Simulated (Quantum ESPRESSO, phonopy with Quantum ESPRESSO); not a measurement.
# RbH (Fm-3m): from Born charge to LO-TO splitting

Aim: work out the LO frequency and the static dielectric constant of RbH (Fm-3m) from one linear-response run, then check them.

Method: DFT LDA, scalar-relativistic, plane waves, PseudoDojo norm-conserving pseudopotentials, in Quantum ESPRESSO 7.5.

The database entry behind the starting cell differs from later determinations by our own check (0.1 to 0.3 % short, probably kX units), so it need not match the best structure at ambient conditions.

### 1. The relaxed structure

The structure is cubic, space group Fm-3m (No. 225). Conventional cell: a = 5.786 Å, b = 5.786 Å, c = 5.786 Å, α = 90.00°, β = 90.00°, γ = 90.00°. Nearest to Rb lie 6 H at 2.89 Å. Nearest to H lie 6 Rb at 2.89 Å. Farther neighbours are not listed.

This is the cell after its relaxation at this level of theory, not the database cell from which that began.

### 2. What the response run gave

A linear-response run on the relaxed cell, with the response to an electric field; only its zone-centre results are used. Cutoff 74 Ry, k mesh 6×6×6.

The program printed:

```text
[banners, grids, parts of the stress and lines that vanish by symmetry left out]
Program PHONON v.7.5
     Reading xml data from directory:

[...]
Exchange-correlation= PW
                           (   1   4   0   0   0   0   0)
[...]
(   3 q-points):
[...]
kinetic-energy cut-off    =      74.0000  Ry
     charge density cut-off    =     296.0000  Ry
     convergence threshold     =      1.0E-18
[...]
Exchange-correlation= PW
                           (   1   4   0   0   0   0   0)
[...]
q = (   0.0000000   0.0000000   0.0000000 )
     49 Sym.Ops. (with q -> -q+G )
     G cutoff =  896.3555  (  27989 G-vectors)     FFT grid: ( 45, 45, 45)
     number of k points=    16
[...]
Mode symmetry, O_h (m-3m)  point group:
[...]
Dielectric constant
[...]
End of electric fields calculation
          Dielectric constant in cartesian axis
          (       3.156601993      -0.000000000       0.000000000 )
          (      -0.000000000       3.156601993       0.000000000 )
          (       0.000000000      -0.000000000       3.156601993 )
          Effective charges (d Force / dE) in cartesian axis without acoustic sum rule applied (asr)
           atom    1  Rb    Mean Z*:        1.03267
      Ex  (        1.03267       -0.00000       -0.00000 )
      Ey  (       -0.00000        1.03267       -0.00000 )
      Ez  (        0.00000       -0.00000        1.03267 )
           atom    2  H     Mean Z*:       -1.03436
      Ex  (       -1.03436       -0.00000       -0.00000 )
      Ey  (       -0.00000       -1.03436        0.00000 )
      Ez  (       -0.00000        0.00000       -1.03436 )
          Effective charges Sum: Mean:       -0.00169
[...]
Effective charges (d Force / dE) in cartesian axis with asr applied:
           atom    1  Rb    Mean Z*:        1.03351
[...]
atom    2  H     Mean Z*:       -1.03351
[...]
Representation #   1 modes #   1   2   3
[...]
End of self-consistent calculation
     Convergence has been achieved
     Representation #   2 modes #   4   5   6
[...]
End of self-consistent calculation
     Convergence has been achieved
[...]
Dielectric constant in cartesian axis
          (       3.156601993      -0.000000000       0.000000000 )
          (      -0.000000000       3.156601993       0.000000000 )
          (       0.000000000      -0.000000000       3.156601993 )
          Effective charges (d Force / dE) in cartesian axis without acoustic sum rule applied (asr)
           atom    1  Rb    Mean Z*:        1.03267
[...]
q = (    0.000000000   0.000000000   0.000000000 )
[...]
freq (    1) =       0.014821 [THz] =       0.494376 [cm-1]
     freq (    2) =       0.014821 [THz] =       0.494376 [cm-1]
     freq (    3) =       0.014821 [THz] =       0.494376 [cm-1]
     freq (    4) =      14.462684 [THz] =     482.423196 [cm-1]
     freq (    5) =      14.462684 [THz] =     482.423196 [cm-1]
     freq (    6) =      14.462684 [THz] =     482.423196 [cm-1]
[...]
Mode symmetry, O_h (m-3m)  point group:
     freq (   1-   3) =          0.5  [cm-1]   --> T_1u G_15  G_4- I
     freq (   4-   6) =        482.4  [cm-1]   --> T_1u G_15  G_4- I
[...]
Mode symmetry, D_3d (-3m)  point group:
[...]
Representation #   1 mode #   1
[...]
End of self-consistent calculation
     Convergence has been achieved
     Representation #   2 modes #   2   3
[...]
End of self-consistent calculation
     Convergence has been achieved
     Representation #   3 mode #   4
[...]
Convergence has been achieved
     Representation #   4 modes #   5   6
[...]
Convergence has been achieved
[...]
q = (    0.500000000  -0.500000000   0.500000000 )
[...]
freq (    1) =       1.712973 [THz] =      57.138619 [cm-1]
     freq (    2) =       1.712973 [THz] =      57.138619 [cm-1]
     freq (    3) =       2.862944 [THz] =      95.497534 [cm-1]
     freq (    4) =      16.700792 [THz] =     557.078442 [cm-1]
     freq (    5) =      16.700792 [THz] =     557.078442 [cm-1]
     freq (    6) =      22.769406 [THz] =     759.505624 [cm-1]
[...]
Mode symmetry, D_3d (-3m)  point group:
     freq (   1-   2) =         57.1  [cm-1]   --> E_u  L_3'
     freq (   3-   3) =         95.5  [cm-1]   --> A_2u L_2'
     freq (   4-   5) =        557.1  [cm-1]   --> E_g  L_3
     freq (   6-   6) =        759.5  [cm-1]   --> A_1g L_1
[...]
Mode symmetry, D_4h(4/mmm) point group:
[...]
Representation #   1 mode #   1
[...]
Convergence has been achieved
     Representation #   2 mode #   2
[...]
Convergence has been achieved
     Representation #   3 modes #   3   4
[...]
End of self-consistent calculation
     Convergence has been achieved
     Representation #   4 modes #   5   6
[...]
End of self-consistent calculation
     Convergence has been achieved
[...]
q = (    0.000000000  -1.000000000   0.000000000 )
[...]
freq (    1) =       1.532145 [THz] =      51.106847 [cm-1]
     freq (    2) =       1.532145 [THz] =      51.106847 [cm-1]
     freq (    3) =       2.766404 [THz] =      92.277297 [cm-1]
     freq (    4) =      15.778201 [THz] =     526.304144 [cm-1]
     freq (    5) =      15.778201 [THz] =     526.304144 [cm-1]
     freq (    6) =      18.271278 [THz] =     609.464233 [cm-1]
[...]
Mode symmetry, D_4h(4/mmm) point group:
     freq (   1-   2) =         51.1  [cm-1]   --> E_u  X_5' M_5'
     freq (   3-   3) =         92.3  [cm-1]   --> A_2u X_4' M_4'
     freq (   4-   5) =        526.3  [cm-1]   --> E_u  X_5' M_5'
     freq (   6-   6) =        609.5  [cm-1]   --> A_2u X_4' M_4'

   JOB DONE.
```

| quantity | value |
| --- | --- |
| cell volume Ω (Å³) | 48.425 |
| mass of Rb (u) | 85.468 |
| mass of H (u) | 1.008 |
| Born charge of Rb, raw (e) | 1.033 |
| Born charge of H, raw (e) | -1.034 |
| ε∞ | 3.157 |
| ω(TO) after the sum rule (cm⁻¹) | 482.4 |

### 3. The calculation

The charges must sum to zero over the cell; taking off their mean, -0.001 e, leaves Z* = 1.034 e on Rb. In the polar mode Rb moves against H, so the reduced mass is μ = 85.47 × 1.01 / 86.48 = 0.996 u.

A longitudinal wave builds up a field that adds to the restoring force: ω(LO)² = ω(TO)² + 4π Z*² / (μ Ω ε∞), in Hartree atomic units. With μ = 1816 electron masses and Ω = 326.79 bohr³ the second term is 7.1658e-06 Ha², or 345168 cm⁻² (1 Ha = 219474.6 cm⁻¹).

So ω(LO) = √(232748 + 345168) = 760.2 cm⁻¹, and by the Lyddane-Sachs-Teller relation ε₀ = ε∞ (ω(LO)/ω(TO))² = 7.84.

### 4. Check against the program

The analysis program adds the same non-analytic term to the full matrix, here for q along (1 0 0).

The program printed:

```text
[banner, memory and clock lines left out]
Program DYNMAT v.7.5

     Reading Dynamical Matrix from file x.dyn1
     ...Force constants read
     ...epsilon and Z* read

     Polarizability (A^3 units)
     multiply by 0.581778 for Clausius-Mossotti correction
         8.310478   -0.000000    0.000000
        -0.000000    8.310478   -0.000000
         0.000000    0.000000    8.310478

     IR activities are in (D/A)^2/amu units

# mode   [cm-1]    [THz]      IR
    1     -0.00   -0.0000    0.0000
    2     -0.00   -0.0000    0.0000
    3     -0.00   -0.0000    0.0000
    4    482.44   14.4632   24.7361
    5    482.44   14.4632   24.7361
    6    760.19   22.7900   24.7361
```

ε₀ comes from the program's run without a direction of q.

| quantity | by hand | program |
| --- | --- | --- |
| ω(LO) (cm⁻¹) | 760.2 | 760.2 |
| ε₀ | 7.84 | 7.84 |

### 5. Results

| Item | Value |
| --- | --- |
| TO mode | 482.4 cm⁻¹ |
| LO mode | 760.2 cm⁻¹ |
| static dielectric constant | 7.838 |

What this shows: The LO mode of RbH (Fm-3m) lies at 760 cm⁻¹, 278 cm⁻¹ above the TO mode; the formula meets the program within 0.1 cm⁻¹, as it must for a cubic crystal with one polar mode. ω(LO)² − ω(TO)² goes with Z*²/ε∞: an error of 5 % in ε∞ would move the LO mode by 10.9 cm⁻¹, and semilocal functionals tend to overestimate ε∞. These are harmonic values at zero temperature, at the volume of this functional, for the structure held cubic; stability elsewhere in the zone is no part of this calculation.

Measured cost of this study's runs, whether or not they are used above (LDA, RbH, 2 atoms, k-mesh 6×6×6, cutoff 74 Ry), on shared hosts:

| program | run | q-mesh | hardware | runs | wall time |
| --- | --- | --- | --- | --- | --- |
| Quantum ESPRESSO's pw.x | SCF | – | 2 MPI ranks of Arm Neoverse N1 | 1 | 11 s |
| Quantum ESPRESSO's ph.x | phonons by linear response | 2×2×2 | 2 MPI ranks of Arm Neoverse N1 | 1 | 9.3 min |
| Quantum ESPRESSO's dynmat.x | zone-centre modes, IR and Raman | – | 1 thread of Arm Neoverse N1 | 2 | 0.52 s each |

Each time is that of one step. Some steps read the files of earlier runs, which need not all be listed here.

[Host names and launcher messages were left out of these logs when they were recorded.]

[Logs are printed without paths, hosts, clocks, repeated set-up lines and the standing remarks that a program may print on its own settings, such as how far it seeks lower states.]

[Hosts, paths, dates, database ids (printed as entryN), source tags and the programs' standing remarks are cut or masked in the printed files.]
